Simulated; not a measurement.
# Band extrema and thermoelectric coefficients of BN

How do electrons and holes move in BN? Find the band edges, their curvature and the transport coefficients against doping.

Method: DFT LDA, scalar-relativistic, plane waves, norm-conserving pseudopotentials.

### 1. Starting point

It takes space group R3m (No. 160, trigonal). The conventional cell has a = 2.502 Å, b = 2.502 Å, c = 10.119 Å, α = 90.00°, β = 90.00°, γ = 120.00°. Nearest to B lie 3 N at 1.44 Å. Nearest to N lie 3 B at 1.44 Å. Farther neighbours and most contacts between anions are not listed.

### 2. A first look on a coarse mesh

A cheap first run: it tells metal from semiconductor and sets the mesh and the occupations of what follows.

File input.yaml:

```yaml
crystal:
  lattice:
    - [1.251122, 0.722335, 3.372934]
    - [-1.251122, 0.722335, 3.372934]
    - [0.0, -1.444671, 3.372934]
  atoms:
    - { symbol: B, position: [0.000329, 0.000329, 0.000329] }
    - { symbol: "N", position: [0.667238, 0.667238, 0.667238] }
kpoints:
  mp_grid: { grid: [9, 9, 9] }
hamiltonian:
  xc: lda
  pseudopotentials: { kind: nc }
scf:
  occupations: { method: gaussian, width: 0.1 }
output:
  forces: true
  stress: true
  eigenvalues: true
```

Launch:

```sh
$ dft run input.yaml --threads 4 --pin off --max-ram 9216MiB --backend cpu --events-out ev --progress --plain --runs-dir out
```

Numbers of over 12 decimals in the logs are rounded to 6 here.

Output:

```text
basis.fft_grid_basis auto: the FFT boxes are laid along the combinations [[1, 0, -1], [0, 1, -1], [0, 0, 1]] of the cell's own vectors, 2.502, 2.502 and 3.669 Å long. The dense box has 30×30×45 points. Along the cell's own vectors, as sized, it would have 45×45×45, 2.25 times as many. Of the 6 symmetry operations that the crystal satisfies within crystal.symmetry.tolerance (time reversal apart; of a slab, those that  [...]
Engine: dft, x86_64-unknown-linux-gnu
Pseudopotentials: kind: nc
Pseudopotential: B, nc, valence charge 3, recommended cutoff 1034.032677 eV (normal), B.nc.paw (PseudoDojo's, or run here from an input of PseudoDojo's)
Pseudopotential: N, nc, valence charge 5, recommended cutoff 1142.878222 eV (normal), N.nc.paw (PseudoDojo's, or run here from an input of PseudoDojo's)
Functional definition: SPW92
  exchange = slater_x
  correlation = pw_c
Crystal: 2 atoms, lattice volume = 18.289 Å³
Basis set: ecut = 1142.878222 eV, 1579 PW (Γ), FFT grids on a1−a3, a2−a3, a3
Bands: 8, of which v1, the nominal top of the filled ones, is band 4 counted from 1 (3 counted from 0)
Symmetry: 6 space group operations
Space group: R3m (ITA 160), of the structure as read, at distance tolerance 2.6e-5 Å
k-points: 85 of 729 (time reversal used)
Non-local potential: B, projectors of the file, l = 0: 2, l = 1: 2
Non-local potential: N, projectors of the file, l = 0: 2, l = 1: 2
Initial density: superposition of atomic densities (chi_scale 0.1, normalization cell, long waves kept (reshape's long-wave potential 0.01 eV rms))
Initial wavefunctions: pseudopotential atomic-orbital guess
Functional: x = slater, c = lda
SCF iter   1: F=—  HF=-366.721011 eV  |F-HF|=—  |Δ(HF+E_count)|=         —  Δρ=1.51e-1  dr2=4.05e0  ethr=3.10e-3  ⟨swp⟩=6.2  Hψ=5916  notcnv=0
preconditioner: auto → none  [insulator: Δε(μ)=5.763 eV  Ē_g=19.706 eV  σ=0.100 eV  W_gap=1.00  n_scr=2 (ndim 8)  ℏωp=24.6 eV  f_vac=0.000  D(μ)=0.00/eV (n_scr^D=0)  ε∞_Penn≈2.6]
SCF iter   2: F=—  HF=-365.370755 eV  |F-HF|=—  |Δ(HF+E_count)|=    1.35e0  Δρ=6.89e-2  dr2=4.83e-1  ethr=3.10e-3  ⟨swp⟩=3.1  Hψ=2376  notcnv=0
SCF iter   3: F=—  HF=-365.225585 eV  |F-HF|=—  |Δ(HF+E_count)|=   1.45e-1  Δρ=2.19e-2  dr2=5.26e-2  ethr=3.10e-3  ⟨swp⟩=3.2  Hψ=1687  notcnv=0
SCF iter   4: F=—  HF=-365.209975 eV  |F-HF|=—  |Δ(HF+E_count)|=   1.56e-2  Δρ=7.51e-3  dr2=5.51e-3  ethr=6.58e-4  ⟨swp⟩=1.8  Hψ=1150  notcnv=0
SCF iter   5: F=—  HF=-365.208552 eV  |F-HF|=—  |Δ(HF+E_count)|=   1.42e-3  Δρ=9.25e-4  dr2=9.11e-5  ethr=6.88e-5  ⟨swp⟩=2.1  Hψ=1028  notcnv=0
SCF iter   6: F=—  HF=-365.208531 eV  |F-HF|=—  |Δ(HF+E_count)|=   2.04e-5  Δρ=9.93e-5  dr2=1.07e-6  ethr=1.14e-6  ⟨swp⟩=1.9  Hψ=977  notcnv=0
SCF iter   7: F=-365.208531 eV  HF=-365.208531 eV  |F-HF|=1.68e-10  |Δ(HF+E_count)|=   1.08e-7  Δρ=7.60e-6  dr2=2.85e-9  ethr=1.25e-9  ⟨swp⟩=7.9  Hψ=4309  notcnv=0
SCF 1 converged in 7 iterations: F = -365.208531 eV  dr2 = 2.85e-9
SCF converged after 7 iterations
Free energy (F): -365.208531 eV
Harris-Foulkes:  -365.208531 eV  (|F-HF|=1.68e-10)
Internal energy: -365.208531 eV  (E = F + TS)
E sigma→0 (E₀):  -365.208531 eV
Fermi energy:    6.385794 eV
--- Per-component energies (eV) ---
  E_band       = -22.240910
  E_kinetic    = 255.676444
  E_local      = -340.690226  (includes V_loc(G=0)·N_el)
  E_nonlocal   = -31.827968
  E_hartree    = 113.917819
  E_xc         = -117.099571
  E_vxc        = -133.235024  (∫ρ·V_xc dr)
  E_ewald      = -245.185030
  E_smearing   = -0.000000  (= −TS)
  E_closure    = -0.000000  (closes the sum)
  Σ components = -365.208531   (vs F -365.208531, Δ=0.00e0)
--- Forces (eV/Å), atoms counted from 1 ---
  atom   1  B      0.00000000    -0.00000000     0.00272382
  atom   2  N     -0.00000000     0.00000000    -0.00270175
  max |Σ_I F_I| component: 2.21e-5 eV/Å
--- Stress (GPa, compression-positive) ---
       -5.783167      -0.000000       0.000000
        0.000000      -5.783167      -0.000000
        0.000000      -0.000000      -0.964390
  P = ⅓ Tr σ = -4.1769 GPa (-41.769 kbar)
--- Band table (eV; the first three rows and the last of 85) ---
  k-point 0: bands = ["-13.2847", "0.0671", "2.9694", "2.9694", "9.1531", "15.9396", "15.9396", "17.2167"]
  k-point 1: bands = ["-13.0399", "0.3310", "2.0156", "2.5286", "9.6341", "15.8209", "16.4281", "16.9669"]
  k-point 2: bands = ["-12.3309", "-0.1668", "1.1111", "1.5904", "10.8370", "14.4303", "15.6910", "19.5858"]
  k-point 84: bands = ["-12.7747", "-1.6247", "2.0151", "2.5078", "13.9272", "15.5998", "16.8964", "17.3880"]
```

It took 2.5 s on 4 threads of AMD EPYC (Zen 3), shared host; peak memory 0.34 GiB; 7.7 s of CPU time.

This step gave:

- free energy: -365.2085 eV
- pressure: -4.177 GPa
- energy per atom: -182.6043 eV
- volume per atom: 9.145 Å³/atom
- VBM k: 0, 0.3333, -0.3333
- CBM k: 0, 0.4444, -0.4444
- gap on the ground-state mesh: 4.231 eV
- direct gap on the ground-state mesh: 4.587 eV

The cell starts stretched (-4.2 GPa), and the mesh shows a gap of 4.23 eV.

### 3. Relaxing the structure

Gaps and masses hang on the geometry, which is therefore relaxed at this level first.

input.yaml, the sections that differ from step 2:

```yaml
kpoints:
  mp_grid: { grid: [12, 12, 12] }
scf:
  occupations: { method: gaussian, width: 0.02 }
relax:
  adjacent_minimum: "off"
  f_tol: 0.005
  max_steps: 80
  cell: { stress_tol: 0.05 }
# crystal, hamiltonian, output: as in step 2
```

Output:

```text
[...]
Crystal: 2 atoms, lattice volume = 18.289 Å³
Basis set: ecut = 1142.878222 eV, 1579 PW (Γ), FFT grids on a1−a3, a2−a3, a3
Bands: 8, of which v1, the nominal top of the filled ones, is band 4 counted from 1 (3 counted from 0)
Symmetry: 6 space group operations
[...]
k-points: 189 of 1728 (time reversal used)
[...]
SCF iter   1: F=—  HF=-366.720969 eV  |F-HF|=—  |Δ(HF+E_count)|=         —  Δρ=1.51e-1  dr2=4.05e0  ethr=3.10e-3  ⟨swp⟩=6.2  Hψ=13623  notcnv=0
[...]
SCF iter   7: F=-365.208527 eV  HF=-365.208527 eV  |F-HF|=2.29e-10  |Δ(HF+E_count)|=   1.24e-7  Δρ=7.10e-6  dr2=2.48e-9  ethr=1.25e-9  ⟨swp⟩=7.2  Hψ=9314  notcnv=0
SCF 1 converged in 7 iterations: F = -365.208527 eV  dr2 = 2.48e-9
relax step   1: F+E_penalty+E_count = -365.20852720 eV  Δ(F+E_penalty+E_count) = +0.000e0 eV  max|allowed force component| = 2.703e-3 eV/Å  Δτ_max = 0.0000 Å  P = -4.177 GPa  Ω = 18.289 Å³  (7 SCF iters, dr2 threshold 1.00e-7 eV, accepted)
Crystal: 2 atoms, lattice volume = 17.877 Å³
Basis set: ecut = 1142.878222 eV, 1513 PW (Γ), FFT grids on a1−a3, a2−a3, a3
[...]
iter 1 solved again at ethr=4.99e-5 eV; its pass at ethr=3.10e-3 eV (dr2=3.99e-3 eV) is discarded
[...]
SCF iter   5: F=-365.213159 eV  HF=-365.213159 eV  |F-HF|=1.04e-8  |Δ(HF+E_count)|=   2.26e-7  Δρ=1.10e-5  dr2=1.55e-8  ethr=2.50e-9  ⟨swp⟩=7.0  Hψ=8816  notcnv=0
SCF 2 converged in 5 iterations: F = -365.213159 eV  dr2 = 1.55e-8
relax step   2: F+E_penalty+E_count = -365.21315885 eV  Δ(F+E_penalty+E_count) = -4.632e-3 eV  max|allowed force component| = 4.512e-3 eV/Å  Δτ_max = 0.0001 Å  P = -1.696 GPa  Ω = 17.877 Å³  energy of the carried Pulay correction = +4.226e-5 eV  (5 SCF iters, dr2 threshold 2.00e-7 eV, accepted)
Crystal: 2 atoms, lattice volume = 17.329 Å³
Basis set: ecut = 1142.878222 eV, 1505 PW (Γ), FFT grids on a1−a3, a2−a3, a3
[...]
SCF iter   5: F=-365.214815 eV  HF=-365.214815 eV  |F-HF|=4.72e-9  |Δ(HF+E_count)|=   5.42e-7  Δρ=1.02e-5  dr2=8.73e-9  ethr=2.50e-9  ⟨swp⟩=7.1  Hψ=8988  notcnv=0
SCF 3 converged in 5 iterations: F = -365.214815 eV  dr2 = 8.73e-9
relax step   3: F+E_penalty+E_count = -365.21481485 eV  Δ(F+E_penalty+E_count) = -1.656e-3 eV  max|allowed force component| = 2.782e-3 eV/Å  Δτ_max = 0.0005 Å  P = +0.412 GPa  Ω = 17.329 Å³  energy of the carried Pulay correction = +9.991e-5 eV  (5 SCF iters, dr2 threshold 2.00e-7 eV, accepted)
[...]
relax step   4: F+E_penalty+E_count = -365.21486232 eV  Δ(F+E_penalty+E_count) = -4.747e-5 eV  max|allowed force component| = 8.502e-4 eV/Å  Δτ_max = 0.0001 Å  P = +0.131 GPa  Ω = 17.316 Å³  energy of the carried Pulay correction = +1.013e-4 eV  (3 SCF iters, dr2 threshold 2.00e-7 eV, accepted)
[...]
relax step   5: F+E_penalty+E_count = -365.21486977 eV  Δ(F+E_penalty+E_count) = -7.448e-6 eV  max|allowed force component| = 2.328e-4 eV/Å  Δτ_max = 0.0001 Å  P = -0.006 GPa  Ω = 17.306 Å³  energy of the carried Pulay correction = +1.024e-4 eV  (3 SCF iters, dr2 threshold 1.14e-7 eV, accepted)
[...]
SCF iter   4: F=-365.214821 eV  HF=-365.214821 eV  |F-HF|=2.10e-12  |Δ(HF+E_count)|=   2.23e-9  Δρ=3.01e-7  dr2=2.33e-12  ethr=1.00e-12  ⟨swp⟩=5.9  Hψ=7291  notcnv=0
SCF 6 converged in 4 iterations: F = -365.214821 eV  dr2 = 2.33e-12
relax step   6: F+E_penalty+E_count = -365.21482053 eV  Δ(F+E_penalty+E_count) = +4.924e-5 eV  max|allowed force component| = 2.295e-4 eV/Å  Δτ_max = 0.0000 Å  P = -0.019 GPa  Ω = 17.306 Å³  stress off target by 1.90e-2 GPa  SCF on the basis re-selected at this cell (its energy is not comparable with the rows above)  (4 SCF iters)
basis re-selected at this cell: Δ(F+E_penalty+E_count) = +4.924e-5 eV, ΔP = -0.013 GPa vs the last step (what re-selecting the basis moved, of the pressure what is left beyond the Pulay correction that the steps carried, after the strain that the cell walked since its last selection, with what the two solves' SCF thresholds leave and, on support functions, any second-order correction that the steps lacked; it is no measure of the basis error at this ecutwfc). The dense FFT grid was sized anew with the basis: this SCF ran on 30×30×40 points, the steps before it on 30×30×45, so part of this shift can come from that change (see relax.cell in the input reference). [rest of the remark cut]
SCF converged after 4 iterations
Free energy (F): -365.214821 eV
[...]
Internal energy: -365.214821 eV  (E = F + TS)
E sigma→0 (E₀):  -365.214821 eV
Fermi energy:    6.871258 eV
[...]
--- Forces (eV/Å), atoms counted from 1 ---
  atom   1  B      0.00000000    -0.00000000     0.00022885
  atom   2  N      0.00000000     0.00000000    -0.00023005
  max |Σ_I F_I| component: 1.20e-6 eV/Å
--- Stress (GPa, compression-positive) ---
       -0.019013      -0.000000      -0.000000
       -0.000000      -0.019013      -0.000000
        0.000000      -0.000000      -0.018068
  P = ⅓ Tr σ = -0.0187 GPa (-0.187 kbar)
--- Band table (eV; the first three rows and the last of 189) ---
[...]
--- Relaxed structure (5 steps of the walk, 5 accepted, 1 SCFs on fresh bases) ---
  F+E_penalty+E_count = -365.21482053 eV   max|allowed force component| = 2.295e-4 eV/Å   (the final SCF, on the basis selected at the relaxed cell)
  cell:  # Å, volume = 17.3058 Å³
    - [1.244415, 0.718463, 3.226051]
    - [-1.244415, 0.718463, 3.226051]
    - [0, -1.436926, 3.226051]
  atoms:
    - { symbol: B, position: [0.000261626, 0.000261626, 0.000261626] }
    - { symbol: N, position: [0.667305, 0.667305, 0.667305] }
```

Wall time 31 s (4 threads); peak memory 0.47 GiB.

The steps of the relaxation:

```tsv
step	energy less that of the first step (eV)	largest force component (eV/Å)	pressure (GPa)	volume (Å³)
1	0.0000	0.0027	-4.18	18.29
2	-0.0046	0.0045	-1.70	17.88
3	-0.0063	0.0028	0.41	17.33
4	-0.0063	0.0008	0.13	17.32
5	-0.0063	0.0002	-0.01	17.31
6*	-0.0063	0.0002	-0.02	17.31
```

Relaxation steps marked * repeat the geometry before them on a plane-wave basis chosen anew for their cell, so energy and pressure can jump there.

The run keeps the 6 symmetry operations that it works with, so distortions that break them were not tested.

```tsv
conventional cell, symmetrised	before	after	change
a (Å)	2.502	2.489	-0.5 %
b (Å)	2.502	2.489	-0.5 %
c (Å)	10.119	9.678	-4.4 %
volume (Å³/atom)	9.14	8.65	-5.4 %
```

The relaxed structure:

```cif
data_structure
_symmetry_space_group_name_H-M 'P 1'
_symmetry_Int_Tables_number 1
_cell_length_a 3.5316
_cell_length_b 3.5316
_cell_length_c 3.5316
_cell_angle_alpha 41.264
_cell_angle_beta 41.264
_cell_angle_gamma 41.264
_cell_volume 17.31
loop_
_atom_site_label
_atom_site_type_symbol
_atom_site_fract_x
_atom_site_fract_y
_atom_site_fract_z
_atom_site_occupancy
B1 B 0.00026 0.00026 0.00026 1
N2 N 0.66731 0.66731 0.66731 1
```

Numbers from this step:

| Quantity | Value |
| --- | --- |
| free energy | -365.2148 eV |
| pressure | -0.01870 GPa |
| energy per atom | -182.6074 eV |
| volume per atom | 8.653 Å³/atom |
| VBM k | 0, 0.25, -0.3333 |
| CBM k | 0, -0.5, -0.5 |
| gap on the ground-state mesh | 4.064 eV |
| direct gap on the ground-state mesh | 4.638 eV |

The relaxation ends with a largest force component of 2.3e-4 eV/Å and a pressure of -0.02 GPa.

### 4. Tighter thresholds

The runs that follow take small differences, which need a base closer to rest than an ordinary relaxation gives.

input.yaml, the sections that differ from step 3:

```yaml
crystal:
  lattice:
    - [1.2444146746, 0.718462988, 3.2260509342]
    - [-1.2444146746, 0.718462988, 3.2260509342]
    - [0.0, -1.4369264542, 3.2260508277]
  atoms:
    - { symbol: B, position: [0.0002616261, 0.0002616261, 0.0002616261] }
    - { symbol: "N", position: [0.6673053739, 0.6673053739, 0.6673053739] }
scf:
  occupations: { method: fixed }
relax:
  adjacent_minimum: "off"
  f_tol: 0.001
  max_steps: 60
  cell: { stress_tol: 0.01 }
# kpoints, hamiltonian, output: as in step 3
```

Output:

```text
[...]
Crystal: 2 atoms, lattice volume = 17.306 Å³
Basis set: ecut = 1142.878222 eV, 1505 PW (Γ), FFT grids on a1−a3, a2−a3, a3
Bands: 8, of which v1, the nominal top of the filled ones, is band 4 counted from 1 (3 counted from 0)
Symmetry: 6 space group operations
[...]
k-points: 189 of 1728 (time reversal used)
[...]
--- Band table (eV; the first three rows and the last of 189) ---
[...]
--- Relaxed structure (3 steps of the walk, 3 accepted, 1 SCFs on fresh bases) ---
[...]
cell:  # Å, volume = 17.2949 Å³
    - [1.244393, 0.718450, 3.224132]
    - [-1.244393, 0.718450, 3.224132]
    - [0, -1.436901, 3.224132]
  atoms:
    - { symbol: B, position: [0.000260916, 0.000260916, 0.000260916] }
    - { symbol: N, position: [0.667306, 0.667306, 0.667306] }
[key lines of the parts left out:]
SCF converged after 3 iterations
Free energy (F): -365.214821 eV
Fermi energy:    4.846722 eV
P = ⅓ Tr σ = 0.0008 GPa (0.008 kbar)
```

The job ended after 19 s (4 threads; peak memory 0.46 GiB).

Little changed from the start: no atom moved by 0.005 Å and no cell edge by 0.1 %.

This step gave:

```
pressure                     : 8.07e-4 GPa
volume per atom              : 8.647 Å³/atom
gap on the ground-state mesh : 4.062 eV
```

### 5. Bands over the whole zone

A mesh of 18×18×18 points at fixed density shows where the extrema lie and feeds the interpolation.

File input.yaml:

```yaml
crystal:
  lattice:
    - [1.2443927207, 0.718450313, 3.2241317688]
    - [-1.2443927207, 0.718450313, 3.2241317688]
    - [0.0, -1.4369011039, 3.2241316623]
  atoms:
    - { symbol: B, position: [0.0002609157, 0.0002609157, 0.0002609157] }
    - { symbol: "N", position: [0.6673060843, 0.6673060843, 0.6673060843] }
kpoints:
  mp_grid: { grid: [12, 12, 12] }
  band_path:
    path:
      - [[0.0, 0.0, 0.0], [-0.5, -0.5, -0.5], [-0.5, -0.19977039, -0.80022961]]
      - [[-0.19977039, 0.19977039, -0.5], [0.0, 0.0, -0.5], [0.0, 0.0, 0.0], [0.0, 0.3498852, -0.3498852]]
      - [[-0.3498852, 0.0, -0.6501148], [-0.5, 0.0, -0.5], [0.0, 0.0, 0.0]]
    npoints: 8
hamiltonian:
  xc: lda
  pseudopotentials: { kind: nc }
scf:
  occupations: { method: gaussian, width: 0.01 }
  n_extra_bands: 8
output:
  eigenvalues: true
  boltztrap: { nscf_kmesh: [18, 18, 18] }
checkpoint:
  read: start.run
  write: ck
  compress: false
  write_wavefunctions: false
  write_every: 100000
```

Output:

```text
[...]
Crystal: 2 atoms, lattice volume = 17.295 Å³
Basis set: ecut = 1142.878222 eV, 1505 PW (Γ), FFT grids on a1−a3, a2−a3, a3
Bands: 12, of which v1, the nominal top of the filled ones, is band 4 counted from 1 (3 counted from 0)
Symmetry: 6 space group operations
[...]
k-points: 189 of 1728 (time reversal used)
[...]
SCF iter   2: F=-365.214821 eV  HF=-365.214821 eV  |F-HF|=2.90e-12  |Δ(HF+E_count)|=   1.62e-9  Δρ=3.52e-7  dr2=6.54e-12  ethr=1.00e-12  ⟨swp⟩=5.7  Hψ=8572  notcnv=0
SCF 1 converged in 2 iterations: F = -365.214821 eV  dr2 = 6.54e-12
NSCF: frozen V_eff on 59 k-points
[...]
SCF converged after 2 iterations
Free energy (F): -365.214821 eV
[...]
Internal energy: -365.214821 eV  (E = F + TS)
E sigma→0 (E₀):  -365.214821 eV
Fermi energy:    6.877786 eV
[...]
--- Band table (eV; the first three rows and the last of 189) ---
  k-point 0: bands = [-12.8566, 0.8227, 3.5752, 3.5752, 10.0457, 16.6711, 16.6711, 18.0572, ... 4 higher]
  k-point 1: bands = [-12.7154, 0.9662, 3.0134, 3.3130, 10.3305, 16.6012, 17.2701, 17.5872, ... 4 higher]
  k-point 2: bands = [-12.2992, 1.3691, 1.6199, 2.6747, 11.0795, 16.2270, 16.5865, 18.8955, ... 4 higher]
  k-point 188: bands = [-12.4704, -1.6714, 3.5486, 3.5486, 15.2507, 16.5698, 16.5698, 17.7398, ... 4 higher]
```

Run time: 17 s. Hardware: 4 threads; peak memory 0.51 GiB.

The electronic bands at the labelled points (eV, zero at the Fermi level of the run; v1 is the highest filled band, c1 the lowest empty one):

```tsv
point	v2	v1	c1	c2
Γ	-3.30	-3.30	3.17	9.79
halfway	-3.32	-3.32	5.74	9.74
T	-3.33	-3.33	8.37	9.69
halfway	-6.72	-5.57	6.65	10.16
H2	-8.85	-2.55	2.77	10.29
jump to H0	-8.85	-2.55	2.77	10.29
halfway	-7.87	-2.14	3.05	9.70
L	-6.14	-2.57	3.25	8.19
halfway	-4.94	-4.79	5.20	7.75
Γ	-3.30	-3.30	3.17	9.79
halfway	-6.12	-4.00	5.89	6.35
S0	-9.03	-2.19	2.52	10.25
jump to S2	-9.03	-2.19	2.52	10.25
halfway	-7.35	-2.98	2.22	9.64
F	-6.22	-3.32	2.03	8.09
halfway	-5.26	-4.99	5.64	7.74
Γ	-3.30	-3.30	3.17	9.79
```

The electronic bands as a text plot (rows in eV, shown from -9.1 to 6.3 only; labels by their first letter):

```
    6.0 |                                   ++
    5.4 |           +            +++                       ++
    4.7 |  +         ++         +   +      +  +           +  +
    4.1 | +                          +    +                   +
    3.5 |+             +    ++++      ++++     +         +     ++
    2.8 |               ++++                    +++     +
    2.2 |                                          +++++
    1.5 |
    0.9 |
    0.2 |
   -0.4 |
   -1.0 |
   -1.7 |                **                     **
   -2.3 |               *  ****                *  **
   -3.0 |                      *              *     **
   -3.6 |********      *        *    *****            ***     ***
   -4.3 |        *               ** **    * **           *   **
   -4.9 |         *  **            *      **              ***
   -5.5 |         ***           *** *                     ****
   -6.2 |           *        ***            **        ****
   -6.8 |          *                                 *
   -7.5 |            **     *                 *
   -8.1 |              *   *                   *   **
   -8.8 |               ***                     ***
         Γ    T        H|H    L        Γ         S|S   F        Γ
```

The path shows an indirect gap of 3.98 eV (valence top between Γ and S0, conduction bottom at F). The least direct gap is 4.64 eV.

[end of part 1 of 2]

[Launcher and loader lines and one remark on files are left out of these logs.]

[Logs are printed without paths, hosts, clocks, repeated set-up lines and the standing remarks that a program may print on its own settings, such as how far it seeks lower states.]

[Hosts, paths, dates, database ids (printed as entryN), source tags and the programs' standing remarks are cut or masked in the printed files.]
